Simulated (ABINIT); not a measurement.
# Quasiparticle gap of GeS (Pnma) in ABINIT

Aim: the G0W0 gap of GeS (Pnma) on PBE, step by step.

Program: ABINIT 10.8.3. Level of theory: PBE and many-body steps on it, plane waves. Results are calculated unless marked as measured.

**The experiments to reproduce.**

- Gap 1.78 eV: optical gap: neutral exciton X, direct transition at Gamma, polarized along armchair; exciton binding not added; photoluminescence and reflectance contrast; 5 K; bulk crystal (“Anisotropic Optical and Vibrational Properties of GeS”, 2021, pmc:8624986).

- Gap 1.778 eV: optical gap: free neutral exciton (X) energy extrapolated to 0 K, armchair polarized, from PL; temperature-dependent photoluminescence, O'Donnell fit; 0 K; bulk crystal (about 50 nm thick flake encapsulated in h-BN) (“Optical properties of orthorhombic germanium sulfide: Unveiling the Anisotropic Nature of Wannier Exciton”, 2023, arxiv:2305.00174).

Most raw output is cut from this account.

**1. The structure**

The structure is orthorhombic, space group Pnma (No. 62). Conventional cell: a = 10.481 Å, b = 3.646 Å, c = 4.299 Å, α = 90.00°, β = 90.00°, γ = 90.00°. Nearest to Ge lie 3 S at 2.44 to 2.45 Å. Nearest to S lie 3 Ge at 2.44 to 2.45 Å. Farther neighbours and most contacts between anions are not listed.

The cell and positions come from the Crystallography Open Database and are kept as given unless a step says otherwise.

**2. Ground state**

This step: ABINIT 10.8.3; DFT, PBE, plane waves, norm-conserving pseudopotentials.

The ground-state density comes first.

run.abi

```
acell 3*1.0 Angstrom
rprim 
  10.481000000000 0.000000000000 0.000000000000
  0.000000000000 3.646000000000 0.000000000000
  0.000000000000 0.000000000000 4.299000000000
ntypat 2
znucl 32 16
natom 8
typat 1 1 1 1 2 2 2 2
xred 
  0.122100000000 0.250000000000 0.127700000000
  0.377900000000 0.750000000000 0.627700000000
  0.622100000000 0.250000000000 0.372300000000
  0.877900000000 0.750000000000 0.872300000000
  0.849500000000 0.250000000000 0.502300000000
  0.650500000000 0.750000000000 0.002300000000
  0.349500000000 0.250000000000 0.997700000000
  0.150500000000 0.750000000000 0.497700000000
pp_dirpath "pseudos"
pseudos "Ge.upf, S.upf"
ecut 56
ngkpt 2 4 4
nshiftk 1
shiftk 0 0 0
kptopt 1
chksymbreak 0
nband 64
occopt 1
tolvrs 1e-08
nstep 60
prtwf 0
optforces 0
optstress 0
indata_prefix "in"
outdata_prefix "out"
tmpdata_prefix "tmp"
```

Launch:

```
$ OMP_NUM_THREADS=1 mpirun -n 8 abinit run.abi > log
```

It took 4.7 min on 8 MPI ranks of Arm Neoverse V2, shared host; peak memory 1.8 GiB.

Numbers from this step:

* total energy: -31637.9126 eV
* gap: 1.131 eV
* k of the valence top: 0, 0, 0
* k of the conduction bottom: 0, 0, 0
* least direct gap: 1.131 eV

The gap is direct, at Γ.

**3. Bands along the symmetry lines**

Levels along a band path, at the cheap level, show where the edges lie and whether the meshes to come will hold them.

Edit run.abi of step 2 so:

```diff
@@ -21,14 +21,54 @@
 ecut 56
-ngkpt 2 4 4
-nshiftk 1
-shiftk 0 0 0
-kptopt 1
-chksymbreak 0
-nband 64
-occopt 1
-tolvrs 1e-08
-nstep 60
+iscf -2
+irdden 1
+kptopt 0
+nkpt 40
+kpt 
+  0.00000000 0.00000000 0.00000000
+  0.16666667 0.00000000 0.00000000
+  0.33333333 0.00000000 0.00000000
+  0.50000000 0.00000000 0.00000000
+  0.50000000 0.16666667 0.00000000
+  0.50000000 0.33333333 0.00000000
+  0.50000000 0.50000000 0.00000000
+  0.33333333 0.50000000 0.00000000
+  0.16666667 0.50000000 0.00000000
+  0.00000000 0.50000000 0.00000000
+  0.00000000 0.33333333 0.00000000
+  0.00000000 0.16666667 0.00000000
+  0.00000000 0.00000000 0.00000000
+  0.00000000 0.00000000 0.16666667
+  0.00000000 0.00000000 0.33333333
+  0.00000000 0.00000000 0.50000000
+  0.16666667 0.00000000 0.50000000
+  0.33333333 0.00000000 0.50000000
+  0.50000000 0.00000000 0.50000000
+  0.50000000 0.16666667 0.50000000
+  0.50000000 0.33333333 0.50000000
+  0.50000000 0.50000000 0.50000000
+  0.33333333 0.50000000 0.50000000
+  0.16666667 0.50000000 0.50000000
+  0.00000000 0.50000000 0.50000000
+  0.00000000 0.33333333 0.50000000
+  0.00000000 0.16666667 0.50000000
+  0.00000000 0.00000000 0.50000000
+  0.50000000 0.00000000 0.00000000
+  0.50000000 0.00000000 0.16666667
+  0.50000000 0.00000000 0.33333333
+  0.50000000 0.00000000 0.50000000
+  0.00000000 0.50000000 0.00000000
+  0.00000000 0.50000000 0.16666667
+  0.00000000 0.50000000 0.33333333
+  0.00000000 0.50000000 0.50000000
+  0.50000000 0.50000000 0.00000000
+  0.50000000 0.50000000 0.16666667
+  0.50000000 0.50000000 0.33333333
+  0.50000000 0.50000000 0.50000000
+istwfk *1
+nband 63
+nbdbuf 2
+tolwfr 1e-08
+nstep 40
 prtwf 0
-optforces 0
-optstress 0
+prtvol 0
 indata_prefix "in"
```

Wall time 4.1 min (8 MPI ranks); peak memory 1.8 GiB.

This step gave:

| Quantity | Value |
| --- | --- |
| gap | 1.131 eV |
| k of the valence top | 0, 0, 0 |
| k of the conduction bottom | 0, 0, 0 |
| least direct gap | 1.131 eV |

The gap is 1.131 eV, as in the run before at this level.

Electronic bands along the path, in eV, zero at the top of the highest filled band:

```
    point  band 53  band 54  band 55  band 56  band 57  band 58  band 59  band 60
        Γ    -1.66    -0.85    -0.84     0.00     1.13     2.58     2.79     3.06
        X    -1.90    -1.90    -0.36    -0.36     2.42     2.42     2.63     2.63
        S    -1.48    -1.48    -1.48    -1.48     1.84     1.84     1.84     1.84
        Y    -1.45    -1.45    -1.11    -1.11     1.56     1.56     1.60     1.60
        Γ    -1.66    -0.85    -0.84     0.00     1.13     2.58     2.79     3.06
        Z    -0.95    -0.95    -0.18    -0.18     1.74     1.74     2.61     2.61
        U    -0.73    -0.73    -0.21    -0.21     1.72     1.72     2.47     2.47
        R    -1.44    -1.44    -1.44    -1.44     2.85     2.85     2.85     2.85
        T    -2.17    -2.17    -1.38    -1.38     3.16     3.16     3.33     3.33
        Z    -0.95    -0.95    -0.18    -0.18     1.74     1.74     2.61     2.61
jump to X    -1.90    -1.90    -0.36    -0.36     2.42     2.42     2.63     2.63
        U    -0.73    -0.73    -0.21    -0.21     1.72     1.72     2.47     2.47
jump to Y    -1.45    -1.45    -1.11    -1.11     1.56     1.56     1.60     1.60
        T    -2.17    -2.17    -1.38    -1.38     3.16     3.16     3.33     3.33
jump to S    -1.48    -1.48    -1.48    -1.48     1.84     1.84     1.84     1.84
        R    -1.44    -1.44    -1.44    -1.44     2.85     2.85     2.85     2.85
```

**4. Empty states on the mesh, 1×4×4 mesh, 156 bands**

The sums over transitions need many empty states on a uniform mesh; this step solves for them.

run.abi

```
acell 3*1.0 Angstrom
rprim 
  10.481000000000 0.000000000000 0.000000000000
  0.000000000000 3.646000000000 0.000000000000
  0.000000000000 0.000000000000 4.299000000000
ntypat 2
znucl 32 16
natom 8
typat 1 1 1 1 2 2 2 2
xred 
  0.122100000000 0.250000000000 0.127700000000
  0.377900000000 0.750000000000 0.627700000000
  0.622100000000 0.250000000000 0.372300000000
  0.877900000000 0.750000000000 0.872300000000
  0.849500000000 0.250000000000 0.502300000000
  0.650500000000 0.750000000000 0.002300000000
  0.349500000000 0.250000000000 0.997700000000
  0.150500000000 0.750000000000 0.497700000000
pp_dirpath "pseudos"
pseudos "Ge.upf, S.upf"
ecut 56
ngkpt 1 4 4
nshiftk 1
shiftk 0 0 0
kptopt 1
chksymbreak 0
iscf -2
irdden 1
istwfk *1
nband 156
nbdbuf 14
tolwfr 1e-09
nstep 60
prtvol 0
indata_prefix "in"
outdata_prefix "out"
tmpdata_prefix "tmp"
```

It took 4.4 min on 8 MPI ranks; peak memory 1.3 GiB.

Numbers from this step:

* gap: 1.131 eV
* k of the valence top: 0, 0, 0
* k of the conduction bottom: 0, 0, 0
* least direct gap: 1.131 eV
* k points computed: 9
* lowest point of the top converged band, above the valence top: 28.70 eV

On this mesh the gap is 1.131 eV.

**5. Screening, 1×4×4 mesh, 142 bands, screening to 95.2 eV**

The RPA dielectric matrix is built and inverted for each q.

This step: RPA screening on PBE, plane waves, norm-conserving pseudopotentials.

Edit run.abi of step 4 so:

```diff
@@ -26,10 +26,11 @@
 chksymbreak 0
-iscf -2
-irdden 1
 istwfk *1
-nband 156
-nbdbuf 14
-tolwfr 1e-09
-nstep 60
-prtvol 0
+occopt 1
+irdwfk 1
+optdriver 3
+nband 142
+ecuteps 3.5
+inclvkb 2
+awtr 1
+symchi 1
 indata_prefix "in"
@@ -37 +38,2 @@
 tmpdata_prefix "tmp"
+gwmem 10
```

It took 5.2 min on 8 MPI ranks; peak memory 4 GiB; 42 min of CPU time.

This step gave:

```yaml
eps_infinity_with_local_fields_on_this_mesh_along_the_program_s_q_direction: 11.81
the_same_without_local_fields: 13.67
plasma_frequency: 30.66 eV
plane_waves_in_the_screening_matrix: 351
```

Local fields lower ε∞ by 14 %. On a Γ-centred mesh this coarse the value itself is usually too large, while a short band sum pulls it down.

**6. Self-energy, 1×4×4 mesh, 142 bands, screening to 95.2 eV**

The self-energy is evaluated for the states that the input lists, and the levels follow from it, in one-shot runs by the linearised quasiparticle equation.

This step: G0W0 on PBE, plane waves, norm-conserving pseudopotentials.

Edit run.abi of step 5 so:

```diff
@@ -29,8 +29,15 @@
 irdwfk 1
-optdriver 3
+optdriver 4
 nband 142
+gwcalctyp 0
+ecutsigx 56
+symsigma 1
+nkptgw 1
+kptgw 
+  0.0000000000 0.0000000000 0.0000000000
+bdgw 
+  55 58
 ecuteps 3.5
-inclvkb 2
-awtr 1
-symchi 1
+irdscr 1
+ppmodel 1
 indata_prefix "in"
```

It took 10 s on 8 MPI ranks; peak memory 2.6 GiB.

This step gave:

```
G0W0 gap on the points computed              : 1.681 eV
starting gap on the mesh                     : 1.131 eV
k of the valence top                         : 0, 0, 0
k of the conduction bottom                   : 0, 0, 0
Z at the valence top                         : 0.777
Z at the conduction bottom                   : 0.796
least direct G0W0 gap on the computed points : 1.681 eV
```

The gap on the mesh goes from 1.13 eV to 1.68 eV, a correction of +0.55 eV.

Limits: finite bands, cutoff and mesh; no spin-orbit coupling; coarse k mesh. v1 is the top filled band, c1 the lowest empty one. Levels before and after the correction, in eV, zero at the valence-band top of each column:

```
           conduction bottom  valence top
Kohn-Sham               1.13         0.00
     G0W0               1.68         0.00
```

```
           level  energy (eV)
Kohn-Sham   Γ v2       -0.840
Kohn-Sham   Γ v1        0.000
Kohn-Sham   Γ c1        1.131
Kohn-Sham   Γ c2        2.585
     G0W0   Γ v2       -0.969
     G0W0   Γ v1        0.000
     G0W0   Γ c1        1.681
     G0W0   Γ c2        3.109
```

**7. Where the time went**

Times are wall times on 8 MPI ranks of Arm Neoverse V2, shared host, good to a factor of about two.

```
                          step     time  share  memory (GiB)
                  ground state  4.7 min   25 %           1.8
bands along the symmetry lines  4.1 min   22 %           1.8
      empty states on the mesh  4.4 min   24 %           1.3
                     screening  5.2 min   28 %             4
                   self-energy     10 s    1 %           2.6
```

**8. Outcome**

| Property | Result |
| --- | --- |
| PBE gap | 1.13 eV, direct |
| G0W0 gap on the mesh | 1.68 eV |
| GW settings | 1×4×4 mesh, 142 bands, screening to 95.2 eV, Godby-Needs plasmon pole |
| known limits | not at the basis limit; no spin-orbit coupling; coarse k mesh |

In words: G0W0 moves the gap on the mesh from 1.13 eV to 1.68 eV (+0.55 eV), with Z of 0.78 and 0.80 at the edges. Local fields lower the RPA ε∞ on this mesh from 13.67 to 11.81; a Γ-centred mesh this coarse tends to raise both, most where the direct gap is narrow, while a short band sum lowers them. Only 1 of the mesh's irreducible points was corrected, so a valley elsewhere could overtake. Against experiment, by G0W0@PBE: the direct gap of 1.68 eV lies −0.10 eV from the measured 1.78 eV (exciton, 5 K, 2021); the direct gap of 1.68 eV lies −0.10 eV from the measured 1.778 eV (exciton, 0 K, encapsulated, 2023). An exciton line or allowed optical edge lies below the quasiparticle gap by the binding energy; a forbidden edge can push the onset above it. The calculation has static nuclei and no excitons; a measured gap holds zero-point and thermal motion, which mostly lowers it. Bands and cutoff are finite, so the gap is not at the basis limit. The miss can reach some tenths of an eV and take either sign; the mesh is an error of its own. In the G0W0 run levels were corrected at 1 k point alone, so a gap called «on the mesh» is the least over those, and an edge elsewhere would be missed. The 1×4×4 mesh is coarse for this cell, which bears on the long-range parts of exchange and screening. The many-body steps are scalar-relativistic: spin-orbit coupling is not in them.

[Paths, hosts, dates, memory and timing lines, banners, echoed tables and standing remarks are left out of the program output.]

[Logs are printed without paths, hosts, clocks, repeated set-up lines and the standing remarks that a program may print on its own settings, such as how far it seeks lower states.]

[Runs of the session that timed out or met a known fault of the program may be left out.]

[Hosts, paths, dates, database ids (printed as entryN), source tags and the programs' standing remarks are cut or masked in the printed files.]

[G0W0 gaps are taken among the corrected bands and points alone; a level outside them can change the order at an edge.]

[Where the unnamed code stands beside ABINIT at settings called matched, ABINIT's density can come from a denser mesh and the files from another edition; pairs whose starting gaps differed by over 0.03 eV were left out, so agreement reads better than it is.]
